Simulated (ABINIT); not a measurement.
# A GW chain in ABINIT: Mg2Ge (Fm-3m), part 2 of 3

How does a plane-wave GW calculation on Mg2Ge (Fm-3m) run from the first input to the gap?

ABINIT 10.8.3; PBE and many-body steps on it, plane waves. Known limits of the many-body steps: not at the basis limit; mesh may overstate the screening; no spin-orbit coupling; coarse k mesh.

So far. Step 2 (Ground state): The gap is indirect, with the least direct gap 0.91 eV higher.

The database entry behind the starting cell differs from later determinations by our own check (0.1 to 0.3 % short, probably kX units), so it need not match the best structure at ambient conditions.

## (3) Bands along the symmetry lines

Level of this step: DFT, PBE, plane waves, norm-conserving pseudopotentials (ABINIT).

Levels along a band path, at the cheap level, show where the edges lie and whether the meshes to come will hold them.

Contents of run.abi:

```
acell 3*1.0 Angstrom
rprim 
  -0.000000000000 3.189000000000 3.189000000000
  3.189000000000 -0.000000000000 3.189000000000
  3.189000000000 3.189000000000 -0.000000000000
ntypat 2
znucl 12 32
natom 3
typat 1 1 2
xred 
  0.250000000000 0.250000000000 0.250000000000
  0.750000000000 0.750000000000 0.750000000000
  0.000000000000 0.000000000000 0.000000000000
pp_dirpath "pseudos"
pseudos "Mg.upf, Ge.upf"
ecut 56
iscf -2
irdden 1
kptopt 0
nkpt 50
kpt 
  0.00000000 0.00000000 0.00000000
  0.06250000 0.00000000 0.06250000
  0.12500000 0.00000000 0.12500000
  0.18750000 0.00000000 0.18750000
  0.25000000 0.00000000 0.25000000
  0.31250000 0.00000000 0.31250000
  0.37500000 0.00000000 0.37500000
  0.43750000 0.00000000 0.43750000
  0.50000000 0.00000000 0.50000000
  0.51562500 0.03125000 0.51562500
  0.53125000 0.06250000 0.53125000
  0.54687500 0.09375000 0.54687500
  0.56250000 0.12500000 0.56250000
  0.57812500 0.15625000 0.57812500
  0.59375000 0.18750000 0.59375000
  0.60937500 0.21875000 0.60937500
  0.62500000 0.25000000 0.62500000
  0.37500000 0.37500000 0.75000000
  0.32812500 0.32812500 0.65625000
  0.28125000 0.28125000 0.56250000
  0.23437500 0.23437500 0.46875000
  0.18750000 0.18750000 0.37500000
  0.14062500 0.14062500 0.28125000
  0.09375000 0.09375000 0.18750000
  0.04687500 0.04687500 0.09375000
  0.00000000 0.00000000 0.00000000
  0.06250000 0.06250000 0.06250000
  0.12500000 0.12500000 0.12500000
  0.18750000 0.18750000 0.18750000
  0.25000000 0.25000000 0.25000000
  0.31250000 0.31250000 0.31250000
  0.37500000 0.37500000 0.37500000
  0.43750000 0.43750000 0.43750000
  0.50000000 0.50000000 0.50000000
  0.50000000 0.46875000 0.53125000
  0.50000000 0.43750000 0.56250000
  0.50000000 0.40625000 0.59375000
  0.50000000 0.37500000 0.62500000
  0.50000000 0.34375000 0.65625000
  0.50000000 0.31250000 0.68750000
  0.50000000 0.28125000 0.71875000
  0.50000000 0.25000000 0.75000000
  0.50000000 0.21875000 0.71875000
  0.50000000 0.18750000 0.68750000
  0.50000000 0.15625000 0.65625000
  0.50000000 0.12500000 0.62500000
  0.50000000 0.09375000 0.59375000
  0.50000000 0.06250000 0.56250000
  0.50000000 0.03125000 0.53125000
  0.50000000 0.00000000 0.50000000
istwfk *1
nband 28
nbdbuf 2
tolwfr 1e-08
nstep 40
prtwf 0
prtvol 0
indata_prefix "in"
outdata_prefix "out"
tmpdata_prefix "tmp"
```

The run is started by

```console
> OMP_NUM_THREADS=1 mpirun -n 4 abinit run.abi > log
```

Numbers of over 12 decimals in the logs are rounded to 6 here.

What it wrote:

```text
.Version 10.8.3 of ABINIT. v10.8.2 released Aug 2026.

 Symmetries : space group Fm -3 m (#225); Bravais cF (face-center cubic)
[... echo of the input left out ...]
== DATASET  1 ==================================================================
-   mpi_nproc: 4, omp_nthreads: 1 (-1 if OMP is not activated)

--- !DatasetInfo
iteration_state: {dtset: 1, }
dimensions: {natom: 3, nkpt: 50, mband: 28, nsppol: 1, nspinor: 1, nspden: 1, mpw: 8801, }
cutoff_energies: {ecut:  56.0, pawecutdg:  -1.0, }
electrons: {nelect:   4.20000000E+01, charge:   0.00000000E+00, occopt:   1.00000000E+00, tsmear:   1.00000000E-02, }

 Real(R)+Recip(G) space primitive vectors, cartesian coordinates (Bohr,Bohr^-1):
 R(1)=  0.0000000  6.0263366  6.0263366  G(1)= -0.0829691  0.0829691  0.0829691
 R(2)=  6.0263366  0.0000000  6.0263366  G(2)=  0.0829691 -0.0829691  0.0829691
 R(3)=  6.0263366  6.0263366  0.0000000  G(3)=  0.0829691  0.0829691 -0.0829691
 Unit cell volume ucvol=  4.3771372E+02 bohr^3
 Angles (23,13,12)=  6.00000000E+01  6.00000000E+01  6.00000000E+01 degrees

 getcut: wavevector=  0.0000  0.0000  0.0000  ngfft=  60  60  60
         ecut(hartree)=     56.000   => boxcut(ratio)=   2.08989

--- Pseudopotential description ------------------------------------------------
- Mg Generated using ONCVPSP code by D. R. Hamann
- 12.00000  10.00000  171031                  znucl, zion, pspdat
12 -101130 1 -1 1510                          pspcod,pspxc,lmax,lloc,mmax
     nproj     2     2     0
  pspatm : epsatm=    9.22893308
         --- l  ekb(1:nproj) -->
             0    2.250005   -0.808630
             1   -6.469357   -2.503313
 pspatm: atomic psp has been read  and splines computed

- Ge Generated using ONCVPSP code by D. R. Hamann
- 32.00000  22.00000  171031                  znucl, zion, pspdat
12 -101130 2 -1 1560                          pspcod,pspxc,lmax,lloc,mmax
     nproj     2     2     2
  pspatm : epsatm=   22.66992952
         --- l  ekb(1:nproj) -->
             0    4.432229   -1.788817
[...]
pspatm: atomic psp has been read  and splines computed

--------------------------------------------------------------------------------

================================================================================
 prteigrs : about to open file out_EIG
 Non-SCF case, kpt    1 (  0.00000  0.00000  0.00000), residuals and eigenvalues=
  2.35E-09  4.38E-09  7.36E-09  5.46E-09  3.53E-09  2.22E-09  1.02E-09  3.43E-09
  4.06E-09  1.01E-09  1.17E-09  2.77E-09  4.21E-09  7.10E-09  6.06E-09  4.20E-09
  9.28E-09  6.59E-09  3.33E-09  4.63E-09  4.20E-09  4.90E-09  5.13E-09  2.75E-09
  6.72E-09  4.66E-09  7.78E-09  2.30E-08
 -5.8005E+00 -3.8574E+00 -3.8574E+00 -3.8574E+00 -2.6161E+00 -2.6160E+00
 -1.3952E+00 -1.3952E+00 -1.3952E+00 -1.3947E+00 -1.3947E+00 -1.3947E+00
 -6.8688E-01 -6.8688E-01 -6.8688E-01 -6.8622E-01 -6.8622E-01 -1.7647E-01
[...]
3.31E-09  9.70E-09  3.28E-06  3.31E-05
[...]
Non-SCF case, kpt    3 (  0.12500  0.00000  0.12500), residuals and eigenvalues=
[...]
Non-SCF case, kpt   49 (  0.50000  0.03125  0.53125), residuals and eigenvalues=
[...]
Non-SCF case, kpt   50 (  0.50000  0.00000  0.50000), residuals and eigenvalues=
[...]
-6.8694E-01 -6.8680E-01 -6.8680E-01 -6.8624E-01 -6.8617E-01 -1.1373E-01
  1.5313E-02  1.0813E-01  1.0813E-01  1.8738E-01  2.0239E-01  4.7361E-01
[...]
--- !ResultsGS
iteration_state: {dtset: 1, }
comment   : Summary of ground state results
lattice_vectors:
- [ -0.0000000,   6.0263366,   6.0263366, ]
- [  6.0263366,  -0.0000000,   6.0263366, ]
- [  6.0263366,   6.0263366,  -0.0000000, ]
lattice_lengths: [   8.52253,    8.52253,    8.52253, ]
lattice_angles: [ 60.000,  60.000,  60.000, ] # degrees, (23, 13, 12)
lattice_volume:   4.3771372E+02
convergence: {deltae:  0.000E+00, res2:  0.000E+00, residm:  9.992E-09, diffor:  0.000E+00, }
etotal    :  -3.98466811E+02
entropy   :   0.00000000E+00
fermie    :   1.82424901E-01
cartesian_stress_tensor: null
pressure_GPa: null
xred      :
- [  2.5000E-01,   2.5000E-01,   2.5000E-01, Mg]
- [  7.5000E-01,   7.5000E-01,   7.5000E-01, Mg]
- [  0.0000E+00,   0.0000E+00,   0.0000E+00, Ge]
cartesian_forces: null
force_length_stats: {min: null, max: null, mean: null, }

 Integrated electronic density in atomic spheres:
 ------------------------------------------------
 Atom  Sphere_radius  Integrated_density
[...]
================================================================================

 ----iterations are completed or convergence reached----

 Mean square residual over all n,k,spin=   45.605E-10; max=  99.918E-10
 reduced coordinates (array xred) for    3 atoms
[...]
0.750000000000      0.750000000000      0.750000000000
       0.000000000000      0.000000000000      0.000000000000

 cartesian coordinates (angstrom) at end:
[...]
length scales=  1.889726125908  1.889726125908  1.889726125908 bohr
              =  1.000000000000  1.000000000000  1.000000000000 angstroms
 prteigrs : about to open file out_EIG
 Eigenvalues (hartree) for nkpt=  50  k points:
 kpt#   1, nband= 28, wtk=  1.00000, kpt=  0.0000  0.0000  0.0000 (reduced coord)
[...]
kpt#   2, nband= 28, wtk=  1.00000, kpt=  0.0625  0.0000  0.0625 (reduced coord)
[...]
kpt#   3, nband= 28, wtk=  1.00000, kpt=  0.1250  0.0000  0.1250 (reduced coord)
[...]
kpt#  49, nband= 28, wtk=  1.00000, kpt=  0.5000  0.0313  0.5313 (reduced coord)
[...]
0.47397    0.49193    0.51232    0.52725
 kpt#  50, nband= 28, wtk=  1.00000, kpt=  0.5000  0.0000  0.5000 (reduced coord)
[...]
-1.39524   -1.39462   -1.39462   -1.39457   -0.68694   -0.68680   -0.68680   -0.68624
  -0.68617   -0.11373    0.01531    0.10813    0.10813    0.18738    0.20239    0.47361
   0.47361    0.51031    0.51442    0.52701

== END DATASET(S) ==============================================================
================================================================================

 -outvars: echo values of variables after computation  --------
            nband          28
             nkpt          50
          spgroup         225
 [... the other variables as echoed above ...]

 Calculation completed.
```

The job ended after 38 s (4 MPI ranks of Intel Xeon 6975P-C (Granite Rapids), shared host; peak memory 0.54 GiB).

This step gave:

| Property | Result |
| --- | --- |
| gap | 0.1350 eV |
| k of the valence top | 0, 0, 0 |
| k of the conduction bottom | 0.5, 0, 0.5 |
| least direct gap | 1.045 eV |

The gap is 0.135 eV, as in the run before at this level.

The electronic bands at the labelled points (eV, zero at the top of the highest filled band):

```csv
point,band 18,band 19,band 20,band 21,band 22,band 23,band 24,band 25
Γ,-9.77,0.00,0.00,0.00,1.05,2.81,2.81,2.81
halfway,-9.10,-2.73,-1.30,-1.30,1.37,1.74,5.12,5.12
X,-8.06,-4.55,-2.02,-2.02,0.14,0.54,7.92,7.92
halfway,-8.05,-4.44,-2.67,-1.94,0.38,1.35,7.19,7.23
U,-8.08,-4.11,-3.52,-1.69,0.70,3.13,6.06,6.10
jump to K,-8.08,-4.11,-3.52,-1.69,0.70,3.13,6.06,6.10
halfway,-9.04,-3.17,-2.01,-0.40,2.28,3.61,3.67,3.70
Γ,-9.77,0.00,0.00,0.00,1.05,2.81,2.81,2.81
halfway,-9.27,-3.01,-0.45,-0.45,1.40,3.25,3.25,4.78
L,-8.52,-4.87,-0.74,-0.74,1.01,2.75,2.75,4.84
halfway,-8.30,-4.48,-2.61,-1.52,2.26,2.37,4.73,5.33
W,-8.03,-3.69,-3.69,-2.72,2.78,3.73,3.78,3.78
halfway,-8.04,-4.33,-2.73,-2.43,1.13,1.64,5.87,6.34
X,-8.06,-4.55,-2.02,-2.02,0.14,0.54,7.92,7.92
```

The electronic bands as a text plot (rows in eV, shown from -8.0 to 4.1 only):

```
    3.9 |                     +++++++      +         +   +++
    3.4 |  ++             +      ++      ++++       +    + +
    2.8 |++              +         ++++++++  +++++++   ++++ +
    2.3 |  +++                  +++                 +++++  +
    1.8 |    +++        +     ++   ++    ++         ++      ++
    1.3 | +   ++       +    ++       +  +  +++++  ++         ++
    0.8 |+      +++++ +  +++          ++        ++            +++
    0.3 |         +++++++                                      ++
   -0.2 |**                     ************
   -0.7 | ****                **   ***  *   ********
   -1.2 |  ** **           ***   **      **       ****
   -1.7 |       ***    ****        **               * **
   -2.2 |    *     ****         *          *         *  *    ****
   -2.7 |     **       **     ** **                   *  ******
   -3.2 |       **       *  **  *           *          **   *
   -3.7 |                 ******             **          ***
   -4.2 |         ***  ****                    *       **   ***
   -4.7 |            **                         *******        **
   -5.2 |
   -5.7 |
   -6.2 |
   -6.7 |
   -7.2 |
   -7.7 |
         Γ           X  U|K            Γ         L        W     X
```

## (4) Empty states on the mesh, 4×4×4 mesh, 156 bands

The sums over transitions need many empty states on a uniform mesh; this step solves for them.

Contents of run.abi:

```
acell 3*1.0 Angstrom
rprim 
  -0.000000000000 3.189000000000 3.189000000000
  3.189000000000 -0.000000000000 3.189000000000
  3.189000000000 3.189000000000 -0.000000000000
ntypat 2
znucl 12 32
natom 3
typat 1 1 2
xred 
  0.250000000000 0.250000000000 0.250000000000
  0.750000000000 0.750000000000 0.750000000000
  0.000000000000 0.000000000000 0.000000000000
pp_dirpath "pseudos"
pseudos "Mg.upf, Ge.upf"
ecut 56
ngkpt 4 4 4
nshiftk 1
shiftk 0 0 0
kptopt 1
chksymbreak 0
iscf -2
irdden 1
istwfk *1
nband 156
nbdbuf 14
tolwfr 1e-09
nstep 60
prtvol 0
indata_prefix "in"
outdata_prefix "out"
tmpdata_prefix "tmp"
```

What it wrote:

```text
.Version 10.8.3 of ABINIT. v10.8.2 released Aug 2026.

 Symmetries : space group Fm -3 m (#225); Bravais cF (face-center cubic)
[... echo of the input left out ...]
== DATASET  1 ==================================================================
-   mpi_nproc: 4, omp_nthreads: 1 (-1 if OMP is not activated)

--- !DatasetInfo
iteration_state: {dtset: 1, }
dimensions: {natom: 3, nkpt: 8, mband: 156, nsppol: 1, nspinor: 1, nspden: 1, mpw: 8801, }
cutoff_energies: {ecut:  56.0, pawecutdg:  -1.0, }
electrons: {nelect:   4.20000000E+01, charge:   0.00000000E+00, occopt:   1.00000000E+00, tsmear:   1.00000000E-02, }

 Real(R)+Recip(G) space primitive vectors, cartesian coordinates (Bohr,Bohr^-1):
 R(1)=  0.0000000  6.0263366  6.0263366  G(1)= -0.0829691  0.0829691  0.0829691
 R(2)=  6.0263366  0.0000000  6.0263366  G(2)=  0.0829691 -0.0829691  0.0829691
 R(3)=  6.0263366  6.0263366  0.0000000  G(3)=  0.0829691  0.0829691 -0.0829691
 Unit cell volume ucvol=  4.3771372E+02 bohr^3
 Angles (23,13,12)=  6.00000000E+01  6.00000000E+01  6.00000000E+01 degrees

 getcut: wavevector=  0.0000  0.0000  0.0000  ngfft=  60  60  60
         ecut(hartree)=     56.000   => boxcut(ratio)=   2.08989

--- Pseudopotential description ------------------------------------------------
- Mg Generated using ONCVPSP code by D. R. Hamann
- 12.00000  10.00000  171031                  znucl, zion, pspdat
12 -101130 1 -1 1510                          pspcod,pspxc,lmax,lloc,mmax
     nproj     2     2     0
  pspatm : epsatm=    9.22893308
         --- l  ekb(1:nproj) -->
             0    2.250005   -0.808630
             1   -6.469357   -2.503313
 pspatm: atomic psp has been read  and splines computed

- Ge Generated using ONCVPSP code by D. R. Hamann
- 32.00000  22.00000  171031                  znucl, zion, pspdat
12 -101130 2 -1 1560                          pspcod,pspxc,lmax,lloc,mmax
     nproj     2     2     2
  pspatm : epsatm=   22.66992952
         --- l  ekb(1:nproj) -->
             0    4.432229   -1.788817
[...]
pspatm: atomic psp has been read  and splines computed

--------------------------------------------------------------------------------

================================================================================
 prteigrs : about to open file out_EIG
 Non-SCF case, kpt    1 (  0.00000  0.00000  0.00000), residuals and eigenvalues=
  7.28E-10  2.17E-10  1.90E-10  1.17E-10  7.87E-10  2.31E-10  8.90E-11  1.66E-10
  1.08E-10  1.58E-10  1.20E-10  1.10E-10  3.25E-10  5.88E-10  1.63E-10  6.58E-10
  1.41E-10  2.07E-10  1.60E-10  3.11E-10  3.34E-10  3.59E-10  3.66E-10  1.91E-10
[...]
1.18E-06  4.32E-06  2.95E-05  2.94E-04
 -5.8005E+00 -3.8574E+00 -3.8574E+00 -3.8574E+00 -2.6161E+00 -2.6160E+00
 -1.3952E+00 -1.3952E+00 -1.3952E+00 -1.3947E+00 -1.3947E+00 -1.3947E+00
 -6.8688E-01 -6.8688E-01 -6.8688E-01 -6.8622E-01 -6.8622E-01 -1.7647E-01
[...]
3.0709E+00  3.0709E+00  3.0867E+00  3.0867E+00  3.0867E+00  3.1215E+00
  3.1215E+00  3.1760E+00  3.2419E+00  3.2419E+00  3.2419E+00  3.3508E+00
 prteigrs : prtvol=0 or 1, do not print more k-points.

--- !ResultsGS
iteration_state: {dtset: 1, }
comment   : Summary of ground state results
lattice_vectors:
- [ -0.0000000,   6.0263366,   6.0263366, ]
- [  6.0263366,  -0.0000000,   6.0263366, ]
- [  6.0263366,   6.0263366,  -0.0000000, ]
lattice_lengths: [   8.52253,    8.52253,    8.52253, ]
lattice_angles: [ 60.000,  60.000,  60.000, ] # degrees, (23, 13, 12)
lattice_volume:   4.3771372E+02
convergence: {deltae:  0.000E+00, res2:  0.000E+00, residm:  9.998E-10, diffor:  0.000E+00, }
etotal    :  -3.98466811E+02
entropy   :   0.00000000E+00
fermie    :   1.82424901E-01
cartesian_stress_tensor: null
pressure_GPa: null
xred      :
- [  2.5000E-01,   2.5000E-01,   2.5000E-01, Mg]
- [  7.5000E-01,   7.5000E-01,   7.5000E-01, Mg]
- [  0.0000E+00,   0.0000E+00,   0.0000E+00, Ge]
cartesian_forces: null
force_length_stats: {min: null, max: null, mean: null, }

 Integrated electronic density in atomic spheres:
 ------------------------------------------------
 Atom  Sphere_radius  Integrated_density
[...]
================================================================================

 ----iterations are completed or convergence reached----

 Mean square residual over all n,k,spin=   40.297E-11; max=  99.984E-11
 reduced coordinates (array xred) for    3 atoms
[...]
0.750000000000      0.750000000000      0.750000000000
       0.000000000000      0.000000000000      0.000000000000

 cartesian coordinates (angstrom) at end:
    1      1.594500     1.594500     1.594500
    2      4.783500     4.783500     4.783500
    3      0.000000     0.000000     0.000000
 length scales=  1.889726125908  1.889726125908  1.889726125908 bohr
              =  1.000000000000  1.000000000000  1.000000000000 angstroms
 prteigrs : about to open file out_EIG
 Eigenvalues (hartree) for nkpt=   8  k points:
 kpt#   1, nband=156, wtk=  0.01563, kpt=  0.0000  0.0000  0.0000 (reduced coord)
[...]
3.02395    3.02395    3.02395    3.03489    3.03489    3.06082    3.06082    3.07091
   3.07091    3.07091    3.08671    3.08671    3.08671    3.12148    3.12148    3.17605
   3.24190    3.24190    3.24193    3.35080
 prteigrs : prtvol=0 or 1, do not print more k-points.

== END DATASET(S) ==============================================================
================================================================================

 -outvars: echo values of variables after computation  --------
            nband         156
             nkpt           8
          spgroup         225
 [... the other variables as echoed above ...]

 Calculation completed.
```

Run time: 87 s. Hardware: 4 MPI ranks; peak memory 0.58 GiB.

This step gave:

```yaml
gap: 0.1350 eV
k_of_the_valence_top: 0, 0, 0
k_of_the_conduction_bottom: 0.5, 0.5, 0
least_direct_gap: 1.045 eV
k_points_computed: 8
lowest_point_of_the_top_converged_band_above_the_valence_top: 77.4586 eV
```

On this mesh the gap is 0.135 eV.

## (5) Screening, 4×4×4 mesh, 142 bands, screening to 130.6 eV

The RPA dielectric matrix is built and inverted for each q.

This step: RPA screening on PBE, plane waves, norm-conserving pseudopotentials.

Edit run.abi of step 4 so:

```diff
@@ -21,10 +21,11 @@
 chksymbreak 0
-iscf -2
-irdden 1
 istwfk *1
-nband 156
-nbdbuf 14
-tolwfr 1e-09
-nstep 60
-prtvol 0
+occopt 1
+irdwfk 1
+optdriver 3
+nband 142
+ecuteps 4.8
+inclvkb 2
+awtr 1
+symchi 1
 indata_prefix "in"
```

What it wrote:

```text
.Version 10.8.3 of ABINIT. v10.8.2 released Aug 2026.

 Symmetries : space group Fm -3 m (#225); Bravais cF (face-center cubic)
[... echo of the input left out ...]
== DATASET  1 ==================================================================
-   mpi_nproc: 4, omp_nthreads: 1 (-1 if OMP is not activated)

--- !DatasetInfo
iteration_state: {dtset: 1, }
dimensions: {natom: 3, nkpt: 8, mband: 142, nsppol: 1, nspinor: 1, nspden: 1, mpw: 8801, }
cutoff_energies: {ecut:  56.0, pawecutdg:  -1.0, }
electrons: {nelect:   4.20000000E+01, charge:   0.00000000E+00, occopt:   1.00000000E+00, tsmear:   1.00000000E-02, }

 SCREENING: Calculation of the susceptibility and dielectric matrices

 Based on a program developped by R.W. Godby, V. Olevano, G. Onida, and L. Reining.
 Incorporated in ABINIT by V. Olevano, G.-M. Rignanese, and M. Torrent.
.Using double precision arithmetic ; gwpc =  8

[... cell and pseudopotentials left out ...]
--------------------------------------------------------------------------------

 ==== K-mesh for the wavefunctions ====
 Number of points in the irreducible wedge :     8
[... list of points left out ...]
 Together with 48 symmetry operations and time-reversal symmetry
 yields    64 points in the full Brillouin Zone.

 ==== Q-mesh for the screening function ====
 Number of points in the irreducible wedge :     8
[... list of points left out ...]
 Together with 48 symmetry operations and time-reversal symmetry
 yields    64 points in the full Brillouin Zone.

 setmesh: FFT mesh size selected  =    40x   40x   40
          total number of points  =        64000

 vcoul_init : cutoff-mode = AUXILIARY_FUNCTION
 q-points for optical limit:   1
     1)      0.000010    0.000020    0.000030

- screening: taking advantage of time-reversal symmetry
- Maximum band index for partially occupied states nbvw = 21
- Remaining bands to be divided among processors   nbcw = 121
- Number of bands treated by each node ~30

 Number of electrons calculated from density =   42.0000; Expected =   42.0000
 average of density, n =  0.095953
 r_s =    1.3550
 omega_plasma =   29.8803 [eV]

 calculating chi0 at frequencies [eV] :
  1    0.000000E+00    0.000000E+00
  2    0.000000E+00    2.988031E+01

--------------------------------------------------------------------------------
  q-point number  1        q = ( 0.000000, 0.000000, 0.000000) [r.l.u.]
--------------------------------------------------------------------------------
[... chi0 elements left out ...]
 For q-point:  0.000010 0.000020 0.000030
  dielectric constant =  37.3661
  dielectric constant without local fields =  41.9648

  Average fulfillment of the sum rule on Im[epsilon] for q-point    1 :     42.44  [%]
[... wings left out ...]
  q-point number  2        q = ( 0.250000, 0.000000, 0.000000) [r.l.u.]
--------------------------------------------------------------------------------
[... chi0 elements left out ...]
  Average fulfillment of the sum rule on Im[epsilon] for q-point    2 :     47.93  [%]

 [... 6 further q-points ...]
```

The job ended after 2.1 min (4 MPI ranks; peak memory 2.4 GiB).

Numbers from this step:

- ε∞ with local fields, on this mesh, along the program's q direction: 37.37
- the same without local fields: 41.96
- plasma frequency: 29.88 eV
- plane waves in the screening matrix: 229

Local fields lower ε∞ by 11 %.

(Part 2 of 3 ends here.)

[Paths, hosts, dates, memory and timing lines, banners, echoed tables and standing remarks are left out of the program output.]

[Logs are printed without paths, hosts, clocks, repeated set-up lines and the standing remarks that a program may print on its own settings, such as how far it seeks lower states.]

[Runs of the session that timed out or met a known fault of the program may be left out.]

[Hosts, paths, dates, database ids (printed as entryN), source tags and the programs' standing remarks are cut or masked in the printed files.]

[G0W0 gaps are taken among the corrected bands and points alone; a level outside them can change the order at an edge.]

[Where the unnamed code stands beside ABINIT at settings called matched, ABINIT's density can come from a denser mesh and the files from another edition; pairs whose starting gaps differed by over 0.03 eV were left out, so agreement reads better than it is.]
